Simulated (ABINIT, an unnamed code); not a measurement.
# AlN (P6_3mc): elastic constants by linear response, part 4 of 4

Wanted: the second derivatives of the energy of AlN (P6_3mc) by strain, field and displacement.

ABINIT 10.8.3; DFT LDA, scalar-relativistic, plane waves, PseudoDojo norm-conserving pseudopotentials.

So far. Step 6 (Linear response at Γ): The acoustic modes at Γ come out as far as 0.4 cm⁻¹ from zero, where they should vanish, a small numerical error; the Born charges miss their sum rule by 0.0014 e, which is good. Step 7 (Zone-centre analysis): The rule moves no optical mode by more than 0.1 cm⁻¹.

The database entry behind the starting cell differs from later determinations by our own check (inner coordinate u about 0.002 short), so it need not match the best structure at ambient conditions.

**9. Finite strains in the unnamed code**

Finite strains of the cell give the same constants by another road.

This step: DFT LDA, scalar-relativistic, plane waves, PseudoDojo norm-conserving pseudopotentials (unnamed code).

input.yaml

```yaml
crystal:
  lattice:
    - [3.1494824392, 0.0, 0.0]
    - [-1.5747412196, 2.7275318012, 0.0]
    - [0.0, 0.0, 5.0609231168]
  atoms:
    - { symbol: Al, position: [0.3333333333, 0.6666666667, -0.000444592] }
    - { symbol: Al, position: [0.6666666667, 0.3333333333, 0.499555408] }
    - { symbol: "N", position: [0.3333333333, 0.6666666667, 0.380444592] }
    - { symbol: "N", position: [0.6666666667, 0.3333333333, 0.880444592] }
kpoints:
  mp_grid: { grid: [9, 9, 4] }
hamiltonian:
  xc: lda
  pseudopotentials: { kind: nc, accuracy: standard }
scf:
  occupations: { method: fixed }
output:
  forces: true
  stress: true
  eigenvalues: true
basis:
  ecutwfc: 1387.781
elastic:
  mode: relaxed_ion
```

Launch:

```sh
$ dft run input.yaml --threads 4 --pin off --max-ram 16384MiB --backend cpu --events-out ev --progress --plain --runs-dir out
```

Numbers of over 12 decimals in the logs are rounded to 6 here.

Output:

```text
Engine: dft, x86_64-unknown-linux-gnu
Pseudopotentials: kind: nc
Pseudopotential: Al, nc, valence charge 3, recommended cutoff 598.650497 eV (normal), Al.nc.paw (PseudoDojo's, or run here from an input of PseudoDojo's; its table is named by hamiltonian.pseudopotentials.accuracy)
Pseudopotential: N, nc, valence charge 5, recommended cutoff 1142.878222 eV (normal), N.nc.paw (PseudoDojo's, or run here from an input of PseudoDojo's; its table is named by hamiltonian.pseudopotentials.accuracy)
Functional definition: SPW92
  exchange = slater_x
  correlation = pw_c
Crystal: 4 atoms, lattice volume = 43.475 Å³
Basis set: ecut = 1387.781 eV, 5155 PW (Γ)
Bands: 12, of which v1, the nominal top of the filled ones, is band 8 counted from 1 (7 counted from 0)
Symmetry: 12 space group operations
Space group: P63mc (ITA 186), of the structure as read, at distance tolerance 3.5e-5 Å
k-points: 36 of 324 (time reversal used)
Non-local potential: Al, projectors of the file, l = 0: 2, l = 1: 2, l = 2: 2
Non-local potential: N, projectors of the file, l = 0: 2, l = 1: 2
Initial density: superposition of atomic densities (chi_scale 0.1, normalization cell, long waves kept (reshape's long-wave potential 0.00 eV rms))
Initial wavefunctions: pseudopotential atomic-orbital guess
Functional: x = slater, c = lda
SCF iter   1: F=—  HF=-701.789082 eV  |F-HF|=—  |Δ(HF+E_count)|=         —  Δρ=1.37e-1  dr2=9.77e0  ethr=3.10e-3  ⟨swp⟩=5.0  Hψ=2473  notcnv=0  defer=71
preconditioner: auto → none  [insulator: Δε(μ)=5.284 eV  Ē_g=13.893 eV  n_scr=8 (ndim 8)  ℏωp=22.5 eV  f_vac=0.000  ε∞_Penn≈3.6]
SCF iter   2: F=—  HF=-699.345347 eV  |F-HF|=—  |Δ(HF+E_count)|=    2.44e0  Δρ=7.68e-2  dr2=1.60e0  ethr=3.10e-3  ⟨swp⟩=4.8  Hψ=1546  notcnv=0  defer=70
SCF iter   3: F=—  HF=-698.895959 eV  |F-HF|=—  |Δ(HF+E_count)|=   4.49e-1  Δρ=2.09e-2  dr2=9.95e-2  ethr=3.10e-3  ⟨swp⟩=2.2  Hψ=1035  notcnv=0  defer=68
SCF iter   4: F=—  HF=-698.872116 eV  |F-HF|=—  |Δ(HF+E_count)|=   2.38e-2  Δρ=1.41e-3  dr2=2.81e-4  ethr=6.22e-4  ⟨swp⟩=2.0  Hψ=524  notcnv=0  defer=70
SCF iter   5: F=—  HF=-698.871968 eV  |F-HF|=—  |Δ(HF+E_count)|=   1.47e-4  Δρ=1.73e-4  dr2=6.62e-6  ethr=1.75e-6  ⟨swp⟩=2.0  Hψ=735  notcnv=0  defer=72
SCF iter   6: F=—  HF=-698.871969 eV  |F-HF|=—  |Δ(HF+E_count)|=   7.13e-7  Δρ=1.56e-5  dr2=4.71e-8  ethr=4.14e-8  ⟨swp⟩=2.3  Hψ=650  notcnv=0  defer=44
SCF iter   7: F=—  HF=-698.871997 eV  |F-HF|=—  |Δ(HF+E_count)|=   2.84e-5  Δρ=2.08e-6  dr2=1.25e-9  ethr=2.94e-10  ⟨swp⟩=2.2  Hψ=714  notcnv=0  defer=5
SCF iter   8: F=—  HF=-698.871997 eV  |F-HF|=—  |Δ(HF+E_count)|=  4.74e-10  Δρ=2.81e-7  dr2=1.03e-11  ethr=7.83e-12  ⟨swp⟩=2.1  Hψ=706  notcnv=0  defer=5
SCF iter   9: F=—  HF=-698.871997 eV  |F-HF|=—  |Δ(HF+E_count)|=  1.48e-12  Δρ=4.33e-8  dr2=2.62e-13  ethr=6.45e-14 (applied; sched 1.00e-12)  ⟨swp⟩=2.8  Hψ=713  notcnv=0  defer=5
SCF iter  10: F=-698.871997 eV  HF=-698.871997 eV  |F-HF|=2.27e-13  |Δ(HF+E_count)|=    0.00e0  Δρ=2.18e-9  dr2=9.19e-16  ethr=1.00e-12  ⟨swp⟩=7.0  Hψ=2622  notcnv=0
SCF 1 converged in 10 iterations: F = -698.871997 eV  dr2 = 9.19e-16
relax step   1: F+E_penalty+E_count = -698.87199723 eV  Δ(F+E_penalty+E_count) = +0.000e0 eV  max|allowed force component| = 1.416e-4 eV/Å  Δτ_max = 0.0000 Å  (10 SCF iters, accepted)
Initial density: handed on by an earlier stage of this run
Initial wavefunctions: pseudopotential atomic-orbital guess (no wavefunctions were taken with the density)
iter 1 solved again at ethr=5.04e-8 eV; its pass at ethr=3.10e-3 eV (dr2=8.06e-6 eV) is discarded
SCF iter   1: F=—  HF=-698.871968 eV  |F-HF|=—  |Δ(HF+E_count)|=         —  Δρ=2.91e-6  dr2=2.97e-9  ethr=5.04e-8  ⟨swp⟩=3.5  Hψ=3879  notcnv=0  defer=72
preconditioner: auto → none  [insulator: Δε(μ)=3.908 eV  Ē_g=12.675 eV  n_scr=8 (ndim 8)  ℏωp=22.5 eV  f_vac=0.000  ε∞_Penn≈4.2]
SCF iter   2: F=—  HF=-698.871997 eV  |F-HF|=—  |Δ(HF+E_count)|=   2.93e-5  Δρ=9.95e-7  dr2=3.21e-10  ethr=1.86e-11  ⟨swp⟩=3.4  Hψ=952  notcnv=0  defer=65
SCF iter   3: F=—  HF=-698.871997 eV  |F-HF|=—  |Δ(HF+E_count)|=  8.31e-11  Δρ=5.83e-7  dr2=1.16e-10  ethr=2.01e-12  ⟨swp⟩=2.1  Hψ=703  notcnv=0  defer=65
SCF iter   4: F=—  HF=-698.871997 eV  |F-HF|=—  |Δ(HF+E_count)|=  3.23e-11  Δρ=1.59e-7  dr2=1.72e-12  ethr=7.25e-13 (applied; sched 1.00e-12)  ⟨swp⟩=2.1  Hψ=656  notcnv=0  defer=65
SCF iter   5: F=—  HF=-698.871997 eV  |F-HF|=—  |Δ(HF+E_count)|=  1.02e-12  Δρ=3.37e-8  dr2=4.14e-13  ethr=1.08e-14 (applied; sched 1.00e-12)  ⟨swp⟩=2.0  Hψ=713  notcnv=0  defer=65
SCF iter   6: F=-698.871997 eV  HF=-698.871997 eV  |F-HF|=2.27e-13  |Δ(HF+E_count)|=  1.14e-13  Δρ=1.26e-8  dr2=5.40e-14  ethr=1.00e-12  ⟨swp⟩=4.1  Hψ=1442  notcnv=0
SCF 2 converged in 6 iterations: F = -698.871997 eV  dr2 = 5.40e-14
relax step   2: F+E_penalty+E_count = -698.87199723 eV  Δ(F+E_penalty+E_count) = -8.050e-10 eV  max|allowed force component| = 1.061e-4 eV/Å  Δτ_max = 0.0000 Å  (6 SCF iters, accepted)
Initial wavefunctions: those handed on with the density
iter 1 solved again at ethr=1.67e-12 eV; its pass at ethr=3.10e-3 eV (dr2=2.67e-10 eV) is discarded
SCF iter   1: F=—  HF=-698.871997 eV  |F-HF|=—  |Δ(HF+E_count)|=         —  Δρ=1.01e-6  dr2=4.21e-10  ethr=1.67e-12  ⟨swp⟩=3.0  Hψ=2803  notcnv=0  defer=50
SCF iter   2: F=—  HF=-698.871997 eV  |F-HF|=—  |Δ(HF+E_count)|=  1.78e-10  Δρ=3.10e-7  dr2=3.13e-11  ethr=1.67e-12  ⟨swp⟩=2.9  Hψ=702  notcnv=0  defer=50
SCF iter   3: F=—  HF=-698.871997 eV  |F-HF|=—  |Δ(HF+E_count)|=  1.02e-11  Δρ=7.28e-8  dr2=8.91e-13  ethr=1.96e-13 (applied; sched 1.00e-12)  ⟨swp⟩=2.8  Hψ=699  notcnv=0  defer=50
SCF iter   4: F=—  HF=-698.871997 eV  |F-HF|=—  |Δ(HF+E_count)|=  4.55e-13  Δρ=2.00e-8  dr2=1.54e-13  ethr=1.00e-12  ⟨swp⟩=5.0  Hψ=1688  notcnv=0
SCF iter   5: F=-698.871997 eV  HF=-698.871997 eV  |F-HF|=1.14e-13  |Δ(HF+E_count)|=  2.27e-13  Δρ=4.31e-9  dr2=2.50e-15  ethr=1.00e-12  ⟨swp⟩=4.2  Hψ=1447  notcnv=0
SCF 3 converged in 5 iterations: F = -698.871997 eV  dr2 = 2.50e-15
relax step   3: F+E_penalty+E_count = -698.87199723 eV  Δ(F+E_penalty+E_count) = -1.032e-9 eV  max|allowed force component| = 6.080e-8 eV/Å  Δτ_max = 0.0000 Å  (5 SCF iters, accepted)
[... from here on, the SCF cycles and remarks between the steps are left out ...]
relax step   1: F+E_penalty+E_count = -698.88486007 eV  Δ(F+E_penalty+E_count) = +0.000e0 eV  max|allowed force component| = 3.219e-2 eV/Å  Δτ_max = 0.0000 Å  (8 SCF iters, accepted)
relax step   2: F+E_penalty+E_count = -698.88494292 eV  Δ(F+E_penalty+E_count) = -8.285e-5 eV  max|allowed force component| = 1.346e-2 eV/Å  Δτ_max = 0.0026 Å  (8 SCF iters, accepted)
[...]
relax step   1: F+E_penalty+E_count = -698.87174879 eV  Δ(F+E_penalty+E_count) = +0.000e0 eV  max|allowed force component| = 1.536e-2 eV/Å  Δτ_max = 0.0000 Å  (9 SCF iters, accepted)
relax step   2: F+E_penalty+E_count = -698.87176645 eV  Δ(F+E_penalty+E_count) = -1.765e-5 eV  max|allowed force component| = 6.806e-5 eV/Å  Δτ_max = 0.0006 Å  (8 SCF iters, accepted)
SCF iter   1: F=—  HF=-698.871766 eV  |F-HF|=—  |Δ(HF+E_count)|=         —  Δρ=4.56e-7  dr2=7.16e-11  ethr=9.76e-12  ⟨swp⟩=5.2  Hψ=6567  notcnv=0
SCF iter   2: F=—  HF=-698.871766 eV  |F-HF|=—  |Δ(HF+E_count)|=  3.04e-11  Δρ=1.50e-7  dr2=5.72e-12  ethr=4.48e-13 (applied; sched 1.00e-12)  ⟨swp⟩=2.3  Hψ=2472  notcnv=0  defer=1
SCF iter   3: F=—  HF=-698.871766 eV  |F-HF|=—  |Δ(HF+E_count)|=  1.48e-12  Δρ=4.67e-8  dr2=7.71e-13  ethr=3.58e-14 (applied; sched 1.00e-12)  ⟨swp⟩=2.7  Hψ=1808  notcnv=0  defer=1
SCF iter   4: F=—  HF=-698.871766 eV  |F-HF|=—  |Δ(HF+E_count)|=    0.00e0  Δρ=2.35e-8  dr2=1.86e-13  ethr=4.82e-15 (applied; sched 1.00e-12)  ⟨swp⟩=2.2  Hψ=1838  notcnv=0  defer=1
SCF iter   5: F=-698.871766 eV  HF=-698.871766 eV  |F-HF|=2.27e-13  |Δ(HF+E_count)|=  2.27e-13  Δρ=9.35e-9  dr2=3.47e-14  ethr=1.00e-12  ⟨swp⟩=4.0  Hψ=3802  notcnv=0
SCF 53 converged in 5 iterations: F = -698.871766 eV  dr2 = 3.47e-14
relax step   3: F+E_penalty+E_count = -698.87176645 eV  Δ(F+E_penalty+E_count) = -3.074e-10 eV  max|allowed force component| = 5.047e-6 eV/Å  Δτ_max = 0.0000 Å  (5 SCF iters, accepted)
iter 1 solved again at ethr=1.00e-12 eV; its pass at ethr=3.10e-3 eV (dr2=3.62e-12 eV) is discarded
SCF iter   1: F=—  HF=-698.871766 eV  |F-HF|=—  |Δ(HF+E_count)|=         —  Δρ=9.22e-9  dr2=3.38e-14  ethr=1.00e-12  ⟨swp⟩=2.2  Hψ=6847  notcnv=0  defer=1
SCF iter   2: F=-698.871766 eV  HF=-698.871766 eV  |F-HF|=1.14e-13  |Δ(HF+E_count)|=  1.14e-13  Δρ=4.56e-9  dr2=7.14e-15  ethr=1.00e-12  ⟨swp⟩=5.0  Hψ=4176  notcnv=0
SCF 54 converged in 2 iterations: F = -698.871766 eV  dr2 = 7.14e-15
SCF converged after 9 iterations
Free energy (F): -698.871997 eV
Harris-Foulkes:  -698.871997 eV  (|F-HF|=1.14e-13)
Internal energy: -698.871997 eV  (E = F + TS)
E sigma→0 (E₀):  -698.871997 eV
Fermi energy:    6.389601 eV
--- Per-component energies (eV) ---
  E_band       = 20.557110
  E_kinetic    = 441.748865
  E_local      = -443.139997  (includes V_loc(G=0)·N_el)
  E_nonlocal   = -38.668059
  E_hartree    = 154.866286
  E_xc         = -229.679333
  E_vxc        = -249.116268  (∫ρ·V_xc dr)
  E_ewald      = -583.999759
  E_smearing   = -0.000000  (= −TS)
  E_closure    = -0.000000  (closes the sum)
  Σ components = -698.871997   (vs F -698.871997, Δ=0.00e0)
--- Forces (eV/Å), atoms counted from 1 ---
  atom   1  Al     0.00000000    -0.00000000    -0.00000004
  atom   2  Al     0.00000000     0.00000000    -0.00000004
  atom   3  N      0.00000000    -0.00000000     0.00000006
  atom   4  N     -0.00000000     0.00000000     0.00000006
  max |Σ_I F_I| component: 2.30e-8 eV/Å
--- Stress (GPa, compression-positive) ---
      -12.628613      -0.000000       0.000000
        0.000000     -12.628613       0.000000
        0.000000       0.000000     -12.629736
  P = ⅓ Tr σ = -12.6290 GPa (-126.290 kbar)
--- Band table (eV; the first three rows and the last of 36) ---
  k-point 0: bands = [... 4 lower, 5.5805, 6.2170, 6.2170, 6.3896, 10.2980, 12.6593, 16.5369, 17.1402]
  k-point 1: bands = [... 4 lower, 5.6691, 5.6691, 6.1192, 6.1192, 11.2470, 12.7804, 16.2089, 17.1228]
  k-point 2: bands = [... 4 lower, 5.8895, 5.8895, 5.8895, 5.8895, 12.5024, 12.5024, 16.2291, 16.2291]
  k-point 35: bands = [... 4 lower, 2.6553, 2.6553, 5.6005, 5.6005, 13.5723, 13.5723, 13.8880, 13.8880]
--- Elastic constants: 3 strain directions × 4 members + reference (group order 12) ---
  dense FFT box of the reference and of every strained cell: 40×40×64
  strains applied: 11, 33, 23; error gains: componentwise 1.00 (the most a stress slope's error grows in a printed constant), spectral 1.41 (1 for all six strains in a standard setting)
  reference relaxed by the batch: 3 steps; max|allowed force component| 1.42e-4 eV/Å at the deck's positions, 6.08e-8 at the last accepted step, 5.06e-8 by the solve of record
  largest displacement 6.5e-6 Å; the constants are those of the deck's cell at these positions:
  atoms:
    - { symbol: Al, position: [0.333333, 0.666667, -0.00044331] }
    - { symbol: Al, position: [0.666667, 0.333333, 0.499557] }
    - { symbol: N, position: [0.333333, 0.666667, 0.380443] }
    - { symbol: N, position: [0.666667, 0.333333, 0.880443] }
  C = ∂σ_k/∂η_j (tension-positive GPa; Voigt order 11 22 33 23 13 12):
       342.012     89.000     62.139      0.000      0.000      0.000
        89.000    342.012     62.139      0.000      0.000     -0.000
        62.131     62.131    328.435      0.000      0.000      0.000
        -0.000     -0.000      0.000    112.933      0.000      0.000
        -0.000     -0.000      0.000      0.000    112.933      0.000
         0.000      0.000     -0.000      0.000      0.000    126.506
  reference stress σ⁰ (GPa):     12.629     12.629     12.630     -0.000     -0.000      0.000
  C* (energy form; C + prestress term) asymmetry max|C*_kj − C*_jk| = 6.655e-3 GPa — a small one proves nothing (zero by symmetry where the batch's group is 432, −43m or m−3m); a large one is finite-difference/SCF noise where every solve meets its electron count
  moduli (Voigt/Reuss/Hill, GPa): K = 159.89/159.46/159.67   G = 123.75/122.89/123.32   E = 294.22   ν = 0.193
  mechanically stable: yes (min eigenvalue of sym C = 112.93 GPa)
  strain η (Voigt 11):  stress-route row diagonal C_11 = 342.01 GPa, energy-path curvature d²(F+E_count+ΔE)/dδ²/Ω₀ = 342.01 GPa
    cells at ±δ against ±2δ: C11 342.02 and 342.03 GPa, apart by 0.00 % of the column's largest entry
         δ    σ_11 (GPa)             F (eV)   n_scf  n_hpsi   n_pw
    -4.000e-3      11.2463        -698.8849572       2    9307   5139   relax 4 steps, max|allowed force component| 5.20e-6 eV/Å
    -2.000e-3      11.9410        -698.8786651       2    9412   5155   relax 3 steps, max|allowed force component| 5.14e-6 eV/Å
     2.000e-3      13.3091        -698.8649595       2    9476   5163   relax 3 steps, max|allowed force component| 1.96e-6 eV/Å
     4.000e-3      13.9826        -698.8575541       2    9394   5171   relax 3 steps, max|allowed force component| 4.54e-6 eV/Å
  strain η (Voigt 33):  stress-route row diagonal C_33 = 328.44 GPa, energy-path curvature d²(F+E_count+ΔE)/dδ²/Ω₀ = 328.44 GPa
    cells at ±δ against ±2δ: C33 328.42 and 328.36 GPa, apart by 0.02 % of the column's largest entry
         δ    σ_33 (GPa)             F (eV)   n_scf  n_hpsi   n_pw
    -4.000e-3      11.3136        -698.8849931       2    4457   5143   relax 3 steps, max|allowed force component| 7.53e-6 eV/Å
    -2.000e-3      11.9722        -698.8786730       2    4489   5155   relax 2 steps, max|allowed force component| 4.32e-5 eV/Å
     2.000e-3      13.2859        -698.8649651       2    4509   5167   relax 3 steps, max|allowed force component| 1.57e-6 eV/Å
     4.000e-3      13.9405        -698.8575778       2    4411   5191   relax 3 steps, max|allowed force component| 4.46e-6 eV/Å
  strain η (Voigt 23):  stress-route row diagonal C_44 = 112.93 GPa, energy-path curvature d²(F+E_count+ΔE)/dδ²/Ω₀ = 106.62 GPa
    cells at ±δ against ±2δ: C44 112.93 and 112.93 GPa, apart by 0.00 % of the column's largest entry
         δ    σ_23 (GPa)             F (eV)   n_scf  n_hpsi   n_pw
    -4.000e-3      -0.4517        -698.8717664       2   11822   5165   relax 3 steps, max|allowed force component| 4.12e-5 eV/Å
    -2.000e-3      -0.2259        -698.8719399       2   11640   5161   relax 4 steps, max|allowed force component| 7.62e-7 eV/Å
     2.000e-3       0.2259        -698.8719399       2   11644   5161   relax 4 steps, max|allowed force component| 2.37e-6 eV/Å
     4.000e-3       0.4517        -698.8717664       2   11860   5165   relax 3 steps, max|allowed force component| 5.05e-6 eV/Å
```

Run time: 2.4 min. Hardware: 4 threads of Intel Xeon Platinum 8259CL at 2.50GHz (Skylake/Cascade Lake), shared host; peak memory 0.63 GiB; 9.3 min of CPU time.

The Voigt bulk modulus by finite strains is 159.9 GPa.

**10. The two compared**

The two runs side by side; ABINIT's constants with the pressure of -13 GPa added to the upper 3×3 block. Further quantities:

```csv
quantity,ABINIT,unnamed code
C11 (GPa),342,342
C12 (GPa),88.98,89
C13 (GPa),62.12,62.14
C22 (GPa),342,342
C23 (GPa),62.12,62.14
C33 (GPa),328.4,328.4
C44 (GPa),112.9,112.9
C55 (GPa),112.9,112.9
C66 (GPa),126.5,126.5
```

**11. What came out**

```yaml
space_group_after_relaxation: P6_3mc
volume_per_atom: 10.9 Å³
highest_optical_zone_centre_mode_no_lo_to_term: 684.1 cm⁻¹
lowest_optical_zone_centre_mode: 241.3 cm⁻¹
highest_mode_moved_by_the_lo_to_term: 853.9 cm⁻¹
mean_high_frequency_dielectric_constant: 4.55
largest_born_charge_in_size_third_of_the_trace: 2.57 e
mean_static_dielectric_constant: 9.09
c11_c33_c44_c12_relaxed_ions: 342.0, 328.4, 112.9, 88.98 GPa
imaginary_optical_modes_at_the_zone_centre_no_q_mesh_in_this_session: none
```

What this shows: AlN (P6_3mc) has a bulk modulus of 159.9 GPa (Voigt mean, relaxed ions). Its largest piezoelectric constant is 1.1 C/m² in size. At the LDA level the optical modes of AlN (P6_3mc) at the zone centre (no LO-TO term) run from 241 to 684 cm⁻¹. All results are for a cell held at 104 % of the database volume, where the pressure is -13 GPa. Along the directions run, the highest mode that the macroscopic field moves lies at 854 cm⁻¹. Lattice motion raises the mean dielectric constant from 4.551 to 9.094. Letting the ions relax under strain lowers the stiffness by up to 50 GPa. Strain response and finite strains agree within 0.0 % of the largest constant. The Born charge of Al is 2.571 e against a formal charge of +3, somewhat under it. These are harmonic frequencies at zero temperature: anharmonic shifts and linewidths and thermal expansion are left out. The elastic constants are slopes of stress against strain: the pressure of -13 GPa has been added to the upper 3×3 block of the tensor that anaddb prints.

[Host names and launcher messages were left out of these logs when they were recorded.]

[Logs are printed without paths, hosts, clocks, repeated set-up lines and the standing remarks that a program may print on its own settings, such as how far it seeks lower states.]

[Hosts, paths, dates, database ids (printed as entryN), source tags and the programs' standing remarks are cut or masked in the printed files.]
